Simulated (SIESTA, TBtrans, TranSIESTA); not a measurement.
# Transport through 1,5-pentanediamine between two Au chains, part 2 of 5

The experiment to be met: break-junction conductances of alkanediamines with 2 to 8 carbon atoms on gold decay with β = 0.91 ± 0.03 per methylene group (Single-molecule circuits with well-defined molecular conductance (2006), arXiv cond-mat/0603281). Wanted: T(E) and the current-voltage curve of 1,5-pentanediamine between two Au chains. The current runs along the third cell vector; the first and last atoms are layers of the leads.

SIESTA 5.4.2, TranSIESTA 5.4.2 and TBtrans 5.4.2; PBE, numerical atomic orbitals (DZP), PseudoDojo norm-conserving files converted to PSML; Green functions with half-infinite leads (the session's first sound run).

So far. Step 2 (Bulk run of the lead): SIESTA lists orbital radii in bohr. The longest on the lead's atoms, 6.13 bohr, is 3.24 Å, so two such orbitals overlap up to 6.49 Å; the nearest atoms of layers two apart are 10.40 Å apart. The projectors of the pseudopotentials let the Hamiltonian reach a little farther than the overlap.

### 3. Self-consistent junction, 0 V

This step: PBE, numerical atomic orbitals (DZP), PseudoDojo norm-conserving files converted to PSML; open system by non-equilibrium Green functions (TranSIESTA 5.4.2).

The scattering region is made self-consistent with the leads attached; the density comes from a contour in the complex plane, and the charge is free to flow in or out.

Contents of DEV.fdf:

```
SystemLabel DEV
NumberOfAtoms 31
NumberOfSpecies 4
%block ChemicalSpeciesLabel
  1 79 Au
  2 7 N
  3 1 H
  4 6 C
%endblock ChemicalSpeciesLabel
LatticeConstant 1.0 Ang
%block LatticeVectors
  12.160075 0.000000 0.000000
  0.000000 10.490775 0.000000
  0.000000 0.000000 33.401805
%endblock LatticeVectors
AtomicCoordinatesFormat Ang
%block AtomicCoordinatesAndAtomicSpecies
  6.080037 5.245387 1.300000 1
  6.080037 5.245387 3.900000 1
  6.080037 5.245387 6.500000 1
  6.080037 5.245387 9.100000 1
  6.080037 5.245387 11.700000 1
  5.633902 4.728641 13.590512 2
  5.396603 3.737201 13.598647 3
  4.782231 5.220479 13.859626 3
  7.587269 4.454035 14.276833 3
  6.914059 6.059380 14.566836 3
  6.679093 4.989540 14.573938 4
  6.001036 3.481909 15.967857 3
  6.240575 4.552751 15.971406 4
  5.325998 5.087172 16.257825 3
  8.250242 4.292446 16.721582 3
  7.335055 4.826270 17.005340 4
  7.573795 5.896791 17.012591 3
  6.662239 3.317446 18.395500 3
  6.900232 4.388684 18.405715 4
  5.982055 4.920465 18.685862 3
  8.910075 4.128955 19.172144 3
  7.993153 4.667154 19.436298 4
  8.227890 5.736757 19.456652 3
  7.553736 4.252048 20.762875 2
  7.367246 3.250000 20.766009 3
  8.307824 4.403597 21.431700 3
  6.080037 5.245387 21.701805 1
  6.080037 5.245387 24.301805 1
  6.080037 5.245387 26.901805 1
  6.080037 5.245387 29.501805 1
  6.080037 5.245387 32.101805 1
%endblock AtomicCoordinatesAndAtomicSpecies
XC.Functional GGA
XC.Authors PBE
PAO.BasisSize DZP
PAO.EnergyShift 0.01 Ry
PAO.SplitNorm 0.15
Mesh.Cutoff 300 Ry
ElectronicTemperature 300 K
Spin non-polarized
MaxSCFIterations 200
SCF.MustConverge true
SCF.DM.Tolerance 0.002
SCF.H.Tolerance 0.03 eV
TS.SCF.DM.Tolerance 0.0001
TS.SCF.H.Tolerance 2.205e-04 Ry
SCF.Mixer.Method Pulay
SCF.Mixer.Weight 0.1
SCF.Mixer.History 10
WriteMullikenPop 1
%block kgrid.MonkhorstPack
  1 0 0 0.0
  0 1 0 0.0
  0 0 5 0.0
%endblock kgrid.MonkhorstPack
%block TS.Elecs
  Left
  Right
%endblock TS.Elecs
%block TS.Elec.Left
  HS ELEC.TSHS
  DM-init bulk
  chemical-potential Left
  semi-inf-direction -A3
  electrode-position 1
  bulk true
  Eta 0.0001 eV
  Out-of-core true
  tbt.Out-of-core false
%endblock TS.Elec.Left
%block TS.Elec.Right
  HS ELEC.TSHS
  DM-init bulk
  chemical-potential Right
  semi-inf-direction +A3
  electrode-position end -1
  bulk true
  Eta 0.0001 eV
  Out-of-core true
  tbt.Out-of-core false
%endblock TS.Elec.Right
%block TS.ChemPots
  Left
  Right
%endblock TS.ChemPots
%block TS.ChemPot.Left
  mu V/2
  contour.eq
    begin
      C-Left
      T-Left
    end
%endblock TS.ChemPot.Left
%block TS.Contour.C-Left
  part circle
  from -130.0 eV + V/2 to -10 kT + V/2
  points 40
  method g-legendre
%endblock TS.Contour.C-Left
%block TS.Contour.T-Left
  part tail
  from prev to inf
  points 10
  method g-fermi
%endblock TS.Contour.T-Left
%block TS.ChemPot.Right
  mu -V/2
  contour.eq
    begin
      C-Right
      T-Right
    end
%endblock TS.ChemPot.Right
%block TS.Contour.C-Right
  part circle
  from -130.0 eV - V/2 to -10 kT - V/2
  points 40
  method g-legendre
%endblock TS.Contour.C-Right
%block TS.Contour.T-Right
  part tail
  from prev to inf
  points 10
  method g-fermi
%endblock TS.Contour.T-Right
TS.Elecs.Neglect.Principal true
TS.Contours.Eq.Pole 2.5 eV
%block TS.Contours.nEq
  neq
%endblock TS.Contours.nEq
%block TS.Contour.nEq.neq
  part line
  from -|V|/2 - 5 kT to |V|/2 + 5 kT
  delta 0.02 eV
  method mid-rule
%endblock TS.Contour.nEq.neq
SaveElectrostaticPotential true
DM.UseSaveDM true
SolutionMethod transiesta
TS.Voltage 0 eV
TS.SCF.dQ.Converge false
TS.Contours.nEq.Eta 0.005 eV
```

Run with:

```sh
$ OMP_NUM_THREADS=1 mpirun -n 4 siesta DEV.fdf > main.scf0.out
```

What it wrote:

```text
[set-up: chosen lines alone; mixer, timer, moment and ruler lines and repeats of a warning are left out throughout]
                           *  WELCOME TO SIESTA  *
reinit: Reading from file DEV.fdf
reinit: System Label: DEV
Semicore shell(s) with  8 electrons included in the valence for Au
# WARNING: This information might be incomplete!
siesta: System type = chain
initatomlists: Number of atoms, orbitals, and projectors:     31   351   376
redata: Spin configuration                          = none
redata: Mesh Cutoff                                 =   300.0000 Ry
redata: Max. number of SCF Iter                     =      200
Total number of electrons:   234.000000
siesta: k-grid: Number of k-points = 3
ts: Voltage                                         =    0.0000 Volts
ts: Electronic temperature                          =  300.000000 K
ts: Solution method                                 =    BTD
ts:           >> Electrodes <<
ts: >> Left
ts:   Semi-infinite direction for electrode         = negative wrt. E3
ts:   Chemical shift                                =    0.000000 eV
ts:   Electronic temperature                        =  300.000000 K
ts:   Bulk H, S in electrode region                 =    T
ts: >> Right
ts:   Semi-infinite direction for electrode         = positive wrt. E3
ts:   Chemical shift                                =    0.000000 eV
ts:   Electronic temperature                        =  300.000000 K
ts:   Bulk H, S in electrode region                 =    T
ts:            >> Residual contour <<
ts:    Number of poles                              =   16
ts:          >> Equilibrium contour <<
 Left principal cell is perfect!
 Right principal cell is perfect!
Attempting to read DM, EDM from TSDE file... Failed...
Attempting to read DM from file... Failed...
transiesta: Initialization run using siesta
InitMesh: MESH = 128 x 120 x 360 = 5529600
InitMesh: Mesh cutoff (required, used) =   300.000   306.231 Ry
[...]
iscf     Eharris(eV)        E_KS(eV)     FreeEng(eV)     dDmax    Ef(eV) dHmax(eV)
   scf:    1   -41732.922304   -41836.190382   -41836.227078  2.893497 -1.128646 28.188721
   scf:    2   -41853.806127   -41856.536567   -41856.581440  0.478986 -2.242504 26.299270
   scf:    3   -41836.744966   -41867.177114   -41867.235890  0.405458 -2.762937 21.942150
   scf:    4   -41902.109835   -41893.718311   -41893.719425  1.395091 -4.771621  8.823893
   scf:    5   -41895.005585   -41894.404464   -41894.406425  0.056023 -4.817730  6.704010
   scf:    6   -41896.157717   -41895.529468   -41895.537172  0.145234 -4.871411  2.177339
   scf:    7   -41895.602156   -41895.742432   -41895.756904  0.192970 -4.921775  1.462782
   scf:    8   -41895.933511   -41895.858744   -41895.869634  0.053478 -4.949845  0.490895
   scf:    9   -41895.911440   -41895.892140   -41895.903449  0.028463 -4.963909  0.383693
   scf:   10   -41895.898445   -41895.899198   -41895.911647  0.034019 -4.977989  0.223783
   scf:   11   -41895.906194   -41895.903927   -41895.915643  0.009491 -4.986019  0.128850
   scf:   12   -41895.904984   -41895.904932   -41895.916882  0.011643 -4.989226  0.026561
   scf:   13   -41895.904595   -41895.904856   -41895.917002  0.004940 -4.989972  0.041060
   scf:   14   -41895.904866   -41895.904916   -41895.917160  0.004147 -4.991187  0.018990
   scf:   15   -41895.904740   -41895.904840   -41895.917211  0.002155 -4.993345  0.009957
   scf:   16   -41895.904641   -41895.904749   -41895.917221  0.001235 -4.994031  0.008752
SCF Convergence by DM+H criterion
max |DM_out - DM_in|         :     0.0012347572
max |H_out - H_in|      (eV) :     0.0087518670
SCF cycle converged after 16 iterations
[...]
*  WELCOME TO TRANSIESTA  *
[...]
transiesta: Initializing bulk DM in electrodes.
[...]
transiesta: Charge distribution, target =    234.00000
Total charge                  [Q]  :    233.74708
Device                        [D]  :    119.38536
Left                          [E1] :    56.55667
Left                 / device [C1] :     0.38943
Right                         [E2] :    56.55667
Right                / device [C2] :     0.41563
Other                         [O]  :      0.44333
Excess charge                [dQ]  : -2.52919E-01
ts-q:         D        E1        C1        E2        C2         dQ
ts-q:   119.575    56.557     0.415    56.557     0.436 -0.166E-01
[...]
iscf     Eharris(eV)        E_KS(eV)     FreeEng(eV)     dDmax    Ef(eV) dHmax(eV)
ts-scf:    1   -49291.108829   -49288.993997   -49288.993997  0.061674 -4.994031  1.479618
ts-q:   119.383    56.557     0.416    56.557     0.437 -0.207E+00
ts-scf:    2   -49286.996899   -49288.098041   -49288.098041  0.051578 -4.994031  0.516525
ts-q:   119.326    56.557     0.417    56.557     0.437 -0.263E+00
ts-scf:    3   -49287.489673   -49287.819222   -49287.819222  0.023517 -4.994031  0.447527
ts-q:   119.314    56.557     0.415    56.557     0.438 -0.276E+00
ts-scf:    4   -49287.746994   -49287.789004   -49287.789004  0.016092 -4.994031  0.339807
ts-q:   119.300    56.557     0.414    56.557     0.440 -0.290E+00
ts-scf:    5   -49287.824593   -49287.813184   -49287.813184  0.022165 -4.994031  0.148763
ts-q:   119.308    56.557     0.416    56.557     0.443 -0.276E+00
ts-scf:    6   -49288.157355   -49287.979725   -49287.979725  0.006371 -4.994031  0.072534
ts-q:   119.304    56.557     0.418    56.557     0.443 -0.279E+00
ts-scf:    7   -49288.033115   -49288.007694   -49288.007694  0.003653 -4.994031  0.040277
ts-q:   119.307    56.557     0.417    56.557     0.443 -0.276E+00
ts-scf:    8   -49288.022324   -49288.013775   -49288.013775  0.001841 -4.994031  0.013489
ts-q:   119.306    56.557     0.417    56.557     0.443 -0.278E+00
ts-scf:    9   -49287.964777   -49287.989940   -49287.989940  0.000791 -4.994031  0.004119
ts-q:   119.307    56.557     0.417    56.557     0.443 -0.277E+00
ts-scf:   10   -49287.988749   -49287.989154   -49287.989154  0.000328 -4.994031  0.008402
ts-q:   119.305    56.557     0.417    56.557     0.443 -0.278E+00
ts-scf:   11   -49287.975666   -49287.982986   -49287.982986  0.000708 -4.994031  0.004463
ts-q:   119.306    56.557     0.417    56.557     0.443 -0.278E+00
ts-scf:   12   -49287.988428   -49287.985429   -49287.985429  0.000314 -4.994031  0.002759
ts-q:   119.306    56.557     0.417    56.557     0.443 -0.278E+00
ts-scf:   13   -49287.983598   -49287.984586   -49287.984586  0.000094 -4.994031  0.000960
SCF Convergence by DM+H criterion
max |DM_out - DM_in|         :     0.0000941124
max |H_out - H_in|      (eV) :     0.0009595884
     Q(TS) - Q(dev)          :    -0.2779306289
SCF cycle converged after 13 iterations
[...]
siesta: E_KS(eV) =           -41895.4663
[...]
Max    2.479977    constrained
[...]
Max    2.479977    constrained
[...]
transiesta: Charge distribution, target =    234.00000
Total charge                  [Q]  :    233.72207
Device                        [D]  :    119.30599
Left                          [E1] :    56.55667
Left                 / device [C1] :     0.41690
Right                         [E2] :    56.55667
Right                / device [C2] :     0.44251
Other                         [O]  :      0.44333
Excess charge                [dQ]  : -2.77931E-01
[...]
siesta: Final energy (eV):
siesta:  Band Struct. =   -7182.200679
siesta:       Kinetic =   12810.742385
siesta:       Hartree =   36495.616223
siesta:         Edftu =       0.000000
siesta:       Eso     =       0.000000
siesta:    Ext. field =       0.000000
siesta:         Exch. =   -7231.750740
siesta:         Corr. =    -449.669795
siesta:     Bulk bias =       0.000000
siesta:   Exch.-corr. =   -7681.420534
siesta:  Ion-electron =  -87221.358395
siesta:       Ion-ion =    3700.953981
siesta:       Ekinion =       0.000000
siesta: D3 dispersion =       0.000000
siesta:         Total =  -41895.466340
ts:         E-dN  =       0.000000
ts:     Band Stru =   -3301.242782
ts:       Kinetic =    5822.949143
ts:      Ion-elec =  -87626.083399
ts:         Total =  -49287.984586
siesta:         Fermi =      -4.994031
siesta: Atomic forces (eV/Ang):
siesta:      1   -0.000000   -0.000008   -0.005015
siesta:      2   -0.001649   -0.001878   -0.001599
siesta:      3    0.068840    0.077685    0.362253
siesta:      4   -0.018314   -0.023552   -0.041535
siesta:      5    0.213658    0.254762   -2.479977
siesta:      6   -0.049543    0.019730    0.600331
siesta:      7   -0.184322   -0.782227   -0.079193
siesta:      8   -0.687284    0.385211    0.180356
siesta:      9    0.567646   -0.298612   -0.332364
siesta:     10    0.154777    0.684319   -0.143409
siesta:     11   -0.240063   -0.283282    0.933426
siesta:     12   -0.208090   -0.734896   -0.029259
siesta:     13    0.862258    0.376969   -0.044070
siesta:     14   -0.660722    0.341109    0.173071
siesta:     15    0.653097   -0.303718   -0.226207
siesta:     16   -0.730787   -0.405843    0.220258
siesta:     17    0.213764    0.715234   -0.010986
siesta:     18   -0.186189   -0.732787    0.047344
siesta:     19    0.811974    0.423933   -0.259822
siesta:     20   -0.612284    0.337908    0.378341
siesta:     21    0.737388   -0.372366   -0.331399
siesta:     22   -0.559872   -0.233231   -0.654583
siesta:     23    0.129891    0.696255    0.124099
siesta:     24    0.963817   -0.322535   -0.728149
siesta:     25   -0.222314   -0.798720    0.060426
siesta:     26    0.585395    0.018800    0.653461
siesta:     27   -1.463220    0.837509    1.723797
siesta:     28   -0.020298    0.032290    0.346654
siesta:     29   -0.116794    0.084501   -0.458345
siesta:     30    0.003149   -0.002287    0.031306
siesta:     31    0.000026   -0.000013   -0.015094
siesta: ----------------------------------------
siesta:    Tot    0.003935   -0.009740   -0.005882
[...]
WARNING: BASIS_ENTHALPY and BASIS_HARRIS_ENTHALPY files are deprecated. They will be removed in future releases.
[...]
Mulliken Atomic Populations:
Atom #   charge [q] valence [e]  Species
     1     0.000000   19.000000  Au
     2     0.000010   18.999990  Au
     3     0.013203   18.986797  Au
     4    -0.172551   19.172551  Au
     5     0.061381   18.938619  Au
     6     0.305633    4.694367  N
     7    -0.080226    1.080226  H
     8    -0.083511    1.083511  H
     9    -0.150990    1.150990  H
    10    -0.153307    1.153307  H
    11     0.355391    3.644609  C
    12    -0.180616    1.180616  H
    13     0.383722    3.616278  C
    14    -0.180213    1.180213  H
    15    -0.176456    1.176456  H
    16     0.378485    3.621515  C
    17    -0.175987    1.175987  H
    18    -0.179708    1.179708  H
    19     0.388455    3.611545  C
    20    -0.186497    1.186497  H
    21    -0.159811    1.159811  H
    22     0.352458    3.647542  C
    23    -0.154971    1.154971  H
    24     0.320792    4.679208  N
    25    -0.083300    1.083300  H
    26    -0.079295    1.079295  H
    27     0.114343   18.885657  Au
    28    -0.198914   19.198914  Au
    29     0.000343   18.999657  Au
    30     0.000067   18.999933  Au
    31    -0.000000   19.000000  Au
--------------------
 Total     0.277931
[...]
dhscf: Vacuum level (max, mean) =    0.083189   -0.721343 eV
[...]
Job completed
Job completed
```

Run time: 29 s. Hardware: 4 MPI ranks of Arm Neoverse V2, shared host; peak memory 1.5 GiB.

Numbers from this step:

```
orbitals                         : 351
excess charge of the open region : -0.278 e
```

The open region is not held to a fixed charge; it ends 0.28 electron under neutrality, which is much: levels can be shifted. The largest force on an atom between the electrode layers and over 3 Å from them is 2.5 eV/Å, so this geometry lies well off its minimum at this level.

### 4. Transmission at zero bias

This step: PBE, numerical atomic orbitals (DZP), PseudoDojo norm-conserving files converted to PSML; open system by non-equilibrium Green functions (TBtrans 5.4.2).

T(E) comes from the Green function of the saved Hamiltonian with both leads attached, energy by energy.

Contents of TBT.fdf:

```
TS.Voltage 0 eV
%block TBT.k
  1 0 0 0.0
  0 1 0 0.0
  0 0 1 0.0
%endblock TBT.k
%block TBT.Contour.line
  from -2.0125 eV to 2.0125 eV
  delta 0.025 eV
  method mid-rule
%endblock TBT.Contour.line
TBT.T.Bulk true
TBT.DOS.Gf true
TBT.T.Eig 3
TBT.Elecs.Eta 0.0001 eV
TBT.DOS.A true
TBT.Current.Orb true
%include DEV.fdf
```

Run with:

```sh
$ OMP_NUM_THREADS=1 mpirun -n 4 tbtrans TBT.fdf > main.tbt0.out
```

What it wrote:

```text
[set-up: chosen lines alone; mixer, timer, moment and ruler lines and repeats of a warning are left out throughout]
                           *  WELCOME TO TBtrans  *
reinit: Reading from file TBT.fdf
reinit: System Label: DEV
tbt: Number of transport k-points = 1
tbt: Electronic temperature (reference)             =  300.0000 K
tbt: No applied bias
tbt:           >> Electrodes <<
tbt: >> Left
tbt:   Chemical shift                               =    0.000000 eV
tbt:   Electronic temperature                       =  300.000000 K
tbt:   Electrode self-energy imaginary Eta          =  0.1000E-03 eV
tbt: >> Right
tbt:   Chemical shift                               =    0.000000 eV
tbt:   Electronic temperature                       =  300.000000 K
tbt:   Electrode self-energy imaginary Eta          =  0.1000E-03 eV
ts:              >> TBtrans contour <<
 Left principal cell is perfect!
 Right principal cell is perfect!
Region (25): [A]-device
  [ 4 -- 28 ]
  [ 1 -- 3 ]
  [ 4 -- 5 ]
  [ 29 -- 31 ]
  [ 26 -- 28 ]
Region (5): [TRI] device region
tbt: [memory] sum of electrode and sparse: 2.042 MB
tbt: Estimated file size of DEV.TBT.nc: 20.650 MB
[...]
Currents (ensure entire Fermi function window):
Left -> Right, V [V] / I [A]:  0.00000     V /  0.00000     A
Left -> Right, V [V] / P [W]:  0.00000     V /  0.00000     W
```

Run time: 1.8 s. Hardware: 4 MPI ranks; peak memory 0.22 GiB.

This step gave:

- transmission at the Fermi level: 1.88e-5
- open channels of the lead: 0.9996
- conductance: 1.84e-5 G₀
- thermopower: -15.64 μV/K

One spin. The transmission by energy, zero at the Fermi level:

```tsv
energy (eV)	transmission
-2.000	9.5e-4
-1.900	3.7e-4
-1.800	1.8e-4
-1.700	1.3e-4
-1.600	1.1e-4
-1.500	9.1e-5
-1.400	7.8e-5
-1.300	6.7e-5
-1.200	6.7e-5
-1.150	4.5e-5
-1.100	4.0e-5
-1.000	4.6e-5
-0.900	3.7e-5
-0.800	3.0e-5
-0.700	2.4e-5
-0.600	2.0e-5
-0.500	1.7e-5
-0.400	1.5e-5
-0.300	1.4e-5
-0.200	1.3e-5
-0.100	1.4e-5
0.000	1.9e-5
0.100	2.2e-5
0.175	2.2e-5
0.200	2.2e-5
0.300	2.1e-5
0.400	1.9e-5
0.500	1.6e-5
0.600	1.4e-5
0.700	1.1e-5
0.800	8.2e-6
0.900	5.8e-6
1.000	3.8e-6
1.100	2.2e-6
1.200	9.3e-7
1.300	1.9e-7
1.400	1.4e-8
1.500	5.0e-7
1.600	1.8e-6
1.700	4.1e-6
1.800	7.7e-6
1.900	1.3e-5
2.000	2.0e-5
```

Mulliken DOS an atom, one spin over height of the atomic layer and energy from the Fermi level.

log10 of the mean of each cell in states/eV. Values, 12 rows by 11 columns:
```
-1.2 -1.1 -2.1 -2.9 -3.4 -3.2 -2.4 -2.7 -2.0 -1.1 -1.0
-1.3 -1.1 -2.1 -3.0 -3.4 -3.3 -2.6 -2.7 -1.9 -1.1 -1.0
-1.4 -1.0 -2.1 -3.0 -3.4 -3.4 -2.8 -2.7 -1.8 -1.0 -1.1
-1.4 -1.0 -2.1 -3.0 -3.4 -3.4 -3.0 -2.6 -1.7 -1.0 -1.2
-1.3 -0.9 -2.0 -3.0 -3.3 -3.4 -3.3 -2.5 -1.6 -0.9 -1.2
-0.8 -0.9 -2.0 -3.0 -3.2 -3.4 -3.5 -2.4 -1.5 -0.9 -1.0
 0.1 -0.7 -1.9 -2.8 -3.1 -3.4 -3.2 -2.4 -1.6 -0.9 -0.2
 0.3 -0.6 -1.9 -2.7 -3.0 -3.3 -3.0 -2.4 -1.6 -0.8  0.1
 0.8 -0.5 -1.9 -2.7 -3.0 -3.3 -2.9 -2.4 -1.6 -0.8  0.5
 0.2 -0.5 -2.1 -2.7 -3.1 -3.3 -3.0 -2.5 -1.7 -0.8  0.6
-0.1 -0.3 -2.2 -2.7 -3.1 -3.4 -3.0 -2.7 -2.1 -0.8  0.0
-0.3  0.2 -1.7 -2.4 -2.5 -3.2 -2.9 -2.6 -2.1 -0.7  0.0
```
Columns: height of the atomic layer (Å) from 9.1 to 24.3 (not evenly spaced); rows upwards: energy from the Fermi level (eV) from -2 to 2.

One spin. Table of open channels of the lead by energy, zero at the Fermi level:

energy (eV), open channels of the lead and a bar from the least value:
```
   -2.000       3.00 ############
   -1.800       3.00 ############
   -1.600       3.00 ############
   -1.400       3.00 ############
   -1.200       3.00 ############
   -1.000       5.99 ##############################
   -0.800       5.99 ##############################
   -0.600       4.00 ##################
   -0.400       4.00 ##################
   -0.200       4.00 ##################
    0.000       1.00 
    0.200       1.00 
    0.400       1.00 
    0.600       1.00 
    0.800       1.00 
    1.000       1.00 
    1.200       1.00 
    1.400       1.00 
    1.600       1.00 
    1.800       1.00 
    2.000       1.00
```

Eigenchannel transmission against energy, zero at the Fermi level:

```tsv
energy (eV)	channel 1	channel 2	channel 3
-2.000	9.5e-4	7.5e-6	2.5e-7
-1.800	1.7e-4	1.8e-6	5.4e-7
-1.600	1.0e-4	2.3e-6	4.4e-8
-1.400	7.5e-5	3.3e-6	1.5e-9
-1.200	6.3e-5	3.7e-6	2.2e-11
-1.000	3.6e-5	9.6e-6	2.0e-7
-0.800	2.2e-5	7.9e-6	1.6e-7
-0.600	1.2e-5	7.9e-6	8.0e-8
-0.400	1.0e-5	4.6e-6	2.8e-8
-0.200	1.2e-5	1.4e-6	3.3e-9
0.000	1.9e-5	1.6e-13	6.7e-16
0.200	2.2e-5	8.8e-16	2.0e-16
0.400	1.9e-5	1.7e-16	9.6e-17
0.600	1.4e-5	1.9e-16	2.1e-17
0.800	8.2e-6	2.0e-16	2.2e-17
1.000	3.8e-6	3.6e-16	6.3e-18
1.200	9.3e-7	1.3e-15	9.1e-18
1.400	1.4e-8	8.5e-14	2.4e-18
1.600	1.8e-6	7.2e-16	1.1e-17
1.800	7.7e-6	2.1e-16	3.5e-18
2.000	2.0e-5	1.2e-16	4.3e-18
```

The conductance is 1.8e-5 G0. The thermopower is negative, since T(E) rises through the Fermi level. By hand: With G0 = 2e²/h = 77.48 µS, G = 1.8e-5 × 77.48 µS = 0.00143 µS, a resistance of 700 MΩ.

(Continued in part 3 of 5.)

[Logs are printed without paths, hosts, clocks, repeated set-up lines and the standing remarks that a program may print on its own settings, such as how far it seeks lower states.]

[Hosts, paths, dates, database ids (printed as entryN), source tags and the programs' standing remarks are cut or masked in the printed files.]

[The hand estimate by Mott's formula is printed only where it lies within 25 % of the full integral.]
